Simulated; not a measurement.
# Optical spectrum of H2PdO2 (model structure), level by level, part 2 of 2

Settings are changed, step by step, from a base run on H2PdO2 (model structure). The cell was made here by substitution or stacking, whether or not such a phase is known.

DFT, PBE, plane-wave PAW, default files, scalar-relativistic, independent-particle optical response without local fields.

So far. Step 4 (Functional PBEsol): The static polarisability goes from 1.40 to 1.44 Å, the least direct gap goes from 1.66 to 1.62 eV, the onset goes from 2.55 to 2.51 eV and the strongest peak goes from 4.65 to 5.62 eV, at about the same cost.

## Step 6: One more variant

In this try the input is made faulty on purpose, to show what that does.

Input file input.yaml:

```yaml
crystal:
  lattice:
    - [3.548302076, 0.2921703206, 0.0]
    - [2.0264373672, 2.9273473855, 0.0]
    - [0.0, 0.0, 18.51]
  atoms:
    - { symbol: Pd, position: [0.3281227414, 0.3403366586, 0.5] }
    - { symbol: O, position: [-0.1773281579, -0.165114777, 0.5740140189] }
    - { symbol: O, position: [0.833574177, 0.8457875579, 0.4259859811] }
    - { symbol: H, position: [0.683043013, -0.3047438265, 0.5948376215] }
    - { symbol: H, position: [0.9732032265, 0.985416387, 0.4051623785] }
kpoints:
  mp_grid: { grid: [10, 10, 1] }
scf:
  occupations: { method: fixed }
  max_iter: 60
hamiltonian:
  xc: pbe
  pseudopotentials: { kind: paw }
output:
  optics:
    e_range: [0, 15]
    de: 0.05
    sigma: 0.1
    nscf_kmesh: { grid: [14, 14, 1] }
    bands: { spectra_wanted_up_to: 15 }
    nbands: true
```

Launch:

```sh
> dft run input.yaml --threads 4 --pin off --max-ram 8192MiB --backend cpu --events-out ev --progress --plain --runs-dir out
```

Numbers of over 12 decimals in the logs are rounded to 6 here.

Log:

```text
Error: YAML parse error: error: line 27 column 5: unknown field `nbands`, expected one of e_range, de, sigma, scheme, scissors, drude_damping, nscf_kmesh, kdotp_interpolation, bands, direct_gap_floor, off_mesh_gap_check, smearing_carriers
  --> <input>:27:5
   |
25 |     nscf_kmesh: { grid: [14, 14, 1] }
26 |     bands: { spectra_wanted_up_to: 15 }
27 |     nbands: true
   |     ^ unknown field `nbands`, expected one of e_range, de, sigma, scheme, scissors, drude_damping, nscf_kmesh, kdotp_interpolation, bands, direct_gap_floor, off_mesh_gap_check, smearing_carriers
```

Elapsed: 0.02 s, on 4 threads of Intel Xeon 6975P-C (Granite Rapids), shared host; peak memory 0.038 GiB.

The run ended with an error.

The program's message: “Error: YAML parse error: error: line 27 column 5: unknown field `nbands`, expected one of e_range, de, sigma, scheme, scissors, drude_damping, nscf_kmesh, kdotp_interpolation, bands, direct_gap_floor, …”

The change that led to it: output.optics.nbands = true.

The base run's input doesn't have this fault.

## Step 7: Coarser mesh, 8×8×1

The spectrum is a sum over the zone, so the mesh is the first thing to converge.

Edit input.yaml of step 6 so:

```diff
@@ -15,3 +15,2 @@
   occupations: { method: fixed }
-  max_iter: 60
 hamiltonian:
@@ -24,4 +23,3 @@
     sigma: 0.1
-    nscf_kmesh: { grid: [14, 14, 1] }
+    nscf_kmesh: { grid: [8, 8, 1] }
     bands: { spectra_wanted_up_to: 15 }
-    nbands: true
```

Log:

```text
[...]
Crystal: 5 atoms, lattice volume = 181.306 Å³
Basis set: ecut = 420 eV, 3499 PW (Γ)
Bands: 21, of which v1, the nominal top of the filled ones, is band 16 counted from 1 (15 counted from 0)
[...]
k-points: 31 of 100
[...]
SCF 1 converged in 10 iterations: F = -8137.850944 eV  dr2 = 9.45e-13
[...]
SCF converged after 10 iterations
Free energy (F): -8137.850944 eV
[...]
Fermi energy:    -1.621316 eV
[...]
(head of the table of spectra)
# eps_inf(xx yy zz) = 1.950233 2.154600 2.045548
# eps_inf_bands = all
# eps_inf_summed_bands(xx yy zz) = 1.878333 2.082710 1.973108
# eps_inf_completed(xx yy zz) = 1.950233 2.154600 2.045548
# k_sum = mesh_cells
# eps2_relative_error = 0.0021
# eps_inf_relative_error = 0.0053
# f_sum_n_eff(xx yy zz) = 12.946984 13.005703 12.983771 of n_electrons = 32.000000
# f_sum_n_eff_momentum_only(xx yy zz) = 10.842911 10.771829 10.772417
# n_bands = 53
# n_bands_set_by = photon_energy
# valid_up_to_ev = 20.470940
# evaluated_top_ev = 108.600000
# all_electron_strengths = true
# band_completion = completed
# lanczos_steps = 9
# wanted_up_to_ev = 15.000000
# change_inside_cells = 0.0028 (estimated)
```

The job ended after 7 s (4 threads; peak memory 0.97 GiB).

Numbers from this step:

* static polarisability along x: 1.400 Å
* onset (0.5 % absorbance, or the direct gap if higher): 2.550 eV
* strongest absorbance peak: 4.654 eV
* peak absorbance: 12.46 %
* least direct gap on the mesh: 1.674 eV
* program's estimate of the k-sum error in Im epsilon: 0.21 %
* electrons in the f-sum: 12.95

The absorbance of the free sheet, E ∥ x has structure finer than the step of the table below, so its rows give means over 0.25 eV, whole bins alone (the curve runs from 0 to 15 eV). Peaks (eV: height): base run 4.650: 12.5, 5.750: 12.2, 10.000: 5.73; coarser mesh, 8×8×1 4.650: 12.5, 5.750: 12.2, 10.000: 5.73.

The runs together, line E ∥ x. Absorbance of the free sheet, E ∥ x against photon energy; means over each step:

```
photon energy (eV)  base run (%)  coarser mesh, 8×8×1 (%)
              1.50       0.00100                  0.00100
              1.75       0.00836                  0.00836
              2.00        0.0107                   0.0107
              2.25        0.0446                   0.0446
              2.50         0.364                    0.364
              2.75         0.569                    0.569
              3.00         0.215                    0.215
              3.25        0.0701                   0.0699
              3.50        0.0288                   0.0288
              3.75        0.0559                   0.0559
              4.00         0.115                    0.115
              4.25          1.27                     1.27
              4.50          7.82                     7.83
              4.75          10.6                     10.6
              5.00          7.90                     7.91
              5.25          6.66                     6.66
              5.50          8.18                     8.19
              5.75          10.8                     10.8
              6.00          6.42                     6.42
              6.25          5.74                     5.74
              6.50          4.56                     4.56
              6.75          4.25                     4.26
              7.00          3.17                     3.17
              7.25          2.56                     2.56
              7.50          2.23                     2.23
              7.75          1.92                     1.92
              8.00          1.74                     1.74
              8.25          1.97                     1.97
              8.50          3.12                     3.12
              8.75          3.36                     3.35
              9.00          3.33                     3.33
              9.25          3.98                     3.98
              9.50          4.23                     4.23
              9.75          4.54                     4.54
             10.00          5.36                     5.36
             10.25          4.23                     4.23
             10.50          4.08                     4.08
             10.75          4.36                     4.36
             11.00          4.57                     4.57
             11.25          4.61                     4.61
             11.50          4.86                     4.86
             11.75          5.68                     5.68
             12.00          6.38                     6.38
             12.25          6.39                     6.39
             12.50          6.27                     6.27
             12.75          7.23                     7.23
             13.00          6.67                     6.67
             13.25          6.50                     6.50
             13.50          6.95                     6.95
             13.75          7.18                     7.18
             14.00          7.14                     7.14
             14.25          7.76                     7.76
             14.50          7.07                     7.07
             14.75          6.77                     6.77
```

The static polarisability stays at 1.40 Å, the least direct gap goes from 1.66 to 1.67 eV, the onset stays at 2.55 eV and the strongest peak stays at 4.65 eV, in 52 % of the base run's time.

## Step 8: Biaxial strain, x +2.0 %, y +2.0 %

How does the response follow a deformation of the cell?

Edit input.yaml of step 7 so:

```diff
@@ -2,4 +2,4 @@
   lattice:
-    - [3.548302076, 0.2921703206, 0.0]
-    - [2.0264373672, 2.9273473855, 0.0]
+    - [3.6192681175, 0.2980137271, 0.0]
+    - [2.0669661146, 2.9858943332, 0.0]
     - [0.0, 0.0, 18.51]
@@ -12,3 +12,3 @@
 kpoints:
-  mp_grid: { grid: [10, 10, 1] }
+  mp_grid: { grid: [9, 9, 1] }
 scf:
@@ -23,3 +23,3 @@
     sigma: 0.1
-    nscf_kmesh: { grid: [8, 8, 1] }
+    nscf_kmesh: { grid: [14, 14, 1] }
     bands: { spectra_wanted_up_to: 15 }
```

Log:

```text
[...]
Crystal: 5 atoms, lattice volume = 188.631 Å³
Basis set: ecut = 420 eV, 3631 PW (Γ)
Bands: 21, of which v1, the nominal top of the filled ones, is band 16 counted from 1 (15 counted from 0)
[...]
k-points: 25 of 81
[...]
SCF 1 converged in 10 iterations: F = -8137.821080 eV  dr2 = 7.01e-13
[...]
SCF converged after 10 iterations
Free energy (F): -8137.821080 eV
[...]
Fermi energy:    -1.905361 eV
[...]
(head of the table of spectra)
# eps_inf(xx yy zz) = 1.944794 2.182539 2.039886
# eps_inf_bands = all
# eps_inf_summed_bands(xx yy zz) = 1.875205 2.112679 1.970095
# eps_inf_completed(xx yy zz) = 1.944794 2.182539 2.039886
# k_sum = mesh_cells
# eps2_relative_error = 0.0022
# eps_inf_relative_error = 0.0045
# f_sum_n_eff(xx yy zz) = 12.879569 12.899927 12.877348 of n_electrons = 32.000000
# f_sum_n_eff_momentum_only(xx yy zz) = 10.856017 10.755207 10.739044
# n_bands = 54
# n_bands_set_by = photon_energy
# valid_up_to_ev = 20.656940
# evaluated_top_ev = 108.150000
# all_electron_strengths = true
# band_completion = completed
# lanczos_steps = 9
# wanted_up_to_ev = 15.000000
# change_inside_cells = 0.0014 (estimated)
```

Elapsed: 14 s, on 4 threads; peak memory 1.3 GiB; 52 s of CPU time.

This step gave:

| Quantity | Value |
| --- | --- |
| static polarisability along x | 1.392 Å |
| onset (0.5 % absorbance, or the direct gap if higher) | 2.370 eV |
| strongest absorbance peak | 4.590 eV |
| peak absorbance | 10.79 % |
| least direct gap on the mesh | 1.592 eV |
| bands summed | 54 |
| spectra valid up to | 20.66 eV |
| program's estimate of the k-sum error in Im epsilon | 0.22 % |
| electrons in the f-sum | 12.88 |

The atoms keep their fractional positions in the strained cell; they aren't relaxed.

The absorbance of the free sheet, E ∥ x has structure finer than the step of the table below, so its rows give means over 0.25 eV, whole bins alone (the curve runs from 0 to 15 eV). Peaks (eV: height): base run 4.650: 12.5, 5.750: 12.2, 10.000: 5.73; biaxial strain, x +2.0 %, y +2.0 % 4.600: 10.8, 5.700: 9.63, 9.700: 5.47, 12.450: 7.45, 14.000: 7.86.

The runs together, line E ∥ x. Absorbance of the free sheet, E ∥ x against photon energy; means over each step:

```
photon energy (eV)  base run (%)  biaxial strain, x +2.0 %, y +2.0 % (%)
              1.25             0                                       0
              1.50       0.00100                                 0.00294
              1.75       0.00836                                 0.00978
              2.00        0.0107                                  0.0177
              2.25        0.0446                                   0.195
              2.50         0.364                                   0.619
              2.75         0.569                                   0.291
              3.00         0.215                                  0.0975
              3.25        0.0701                                  0.0306
              3.50        0.0288                                  0.0299
              3.75        0.0559                                  0.0929
              4.00         0.115                                   0.908
              4.25          1.27                                    4.73
              4.50          7.82                                    9.50
              4.75          10.6                                    8.61
              5.00          7.90                                    6.01
              5.25          6.66                                    6.76
              5.50          8.18                                    8.19
              5.75          10.8                                    8.69
              6.00          6.42                                    6.16
              6.25          5.74                                    4.87
              6.50          4.56                                    3.95
              6.75          4.25                                    3.25
              7.00          3.17                                    2.58
              7.25          2.56                                    2.18
              7.50          2.23                                    1.98
              7.75          1.92                                    1.78
              8.00          1.74                                    1.99
              8.25          1.97                                    2.68
              8.50          3.12                                    3.57
              8.75          3.36                                    3.38
              9.00          3.33                                    3.93
              9.25          3.98                                    4.08
              9.50          4.23                                    4.90
              9.75          4.54                                    5.16
             10.00          5.36                                    4.01
             10.25          4.23                                    3.89
             10.50          4.08                                    4.28
             10.75          4.36                                    4.53
             11.00          4.57                                    4.44
             11.25          4.61                                    4.87
             11.50          4.86                                    5.53
             11.75          5.68                                    5.96
             12.00          6.38                                    6.53
             12.25          6.39                                    6.42
             12.50          6.27                                    7.13
             12.75          7.23                                    6.30
             13.00          6.67                                    6.19
             13.25          6.50                                    6.92
             13.50          6.95                                    6.98
             13.75          7.18                                    7.14
             14.00          7.14                                    7.56
             14.25          7.76                                    6.36
             14.50          7.07                                    6.70
             14.75          6.77                                    6.55
```

The static polarisability goes from 1.40 to 1.39 Å, the least direct gap goes from 1.66 to 1.59 eV, the onset goes from 2.55 to 2.37 eV and the strongest peak goes from 4.65 to 4.59 eV, at about the same cost.

## Step 9: Runs side by side

Missteps, static runs and runs along another axis are left out of this table.

Times are for 4 threads of Intel Xeon 6975P-C (Granite Rapids), shared host. The series side by side:

```
no.                                 run  strongest absorbance peak (eV)  static polarisability along x (Å)  onset (0.5 % absorbance, or the direct gap if higher) (eV)  least direct gap on the mesh (eV)  time  memory (GiB)
  1                            spectrum                           4.654                              1.399                                                       2.550                              1.662  14 s           1.3
  2                   functional PBEsol                           5.623                              1.439                                                       2.507                              1.618  14 s           1.2
  3                 coarser mesh, 8×8×1                           4.654                              1.400                                                       2.550                              1.674   7 s          0.97
  4  biaxial strain, x +2.0 %, y +2.0 %                           4.590                              1.392                                                       2.370                              1.592  14 s           1.3
```

## Step 10: Outcome

| Item | Value |
| --- | --- |
| static polarisability along x | 1.40 Å |
| onset (0.5 % absorbance, or the direct gap if higher) | 2.55 eV |
| strongest absorbance peak | 4.65 eV |
| peak absorbance | 12.5 % |

In words: The static polarisability, missteps apart, moves most in “functional PBEsol” (+3 %). It changes by under 1 % in “biaxial strain, x +2.0 %, y +2.0 %” and “coarser mesh, 8×8×1”. The absorbance passes 0.5 % only at 2.55 eV, 0.89 eV above the least direct gap: the lowest transitions are weak or forbidden for this polarisation, or few states take part. Excitons and phonon-assisted transitions are missing, and so are local fields; PBE gaps are as a rule too small, which pulls the onset down and the polarisability up. In the base run ε includes the program's bounded estimate of what the bands above those summed add. In the base run the cell is 18.5 Å high, and the in-plane polarisability is (ε − 1) times that height over 4π; a run in another cell uses its own height.

[Logs are printed without paths, hosts, clocks, repeated set-up lines and the standing remarks that a program may print on its own settings, such as how far it seeks lower states.]

[Hosts, paths, dates, database ids (printed as entryN), source tags and the programs' standing remarks are cut or masked in the printed files.]
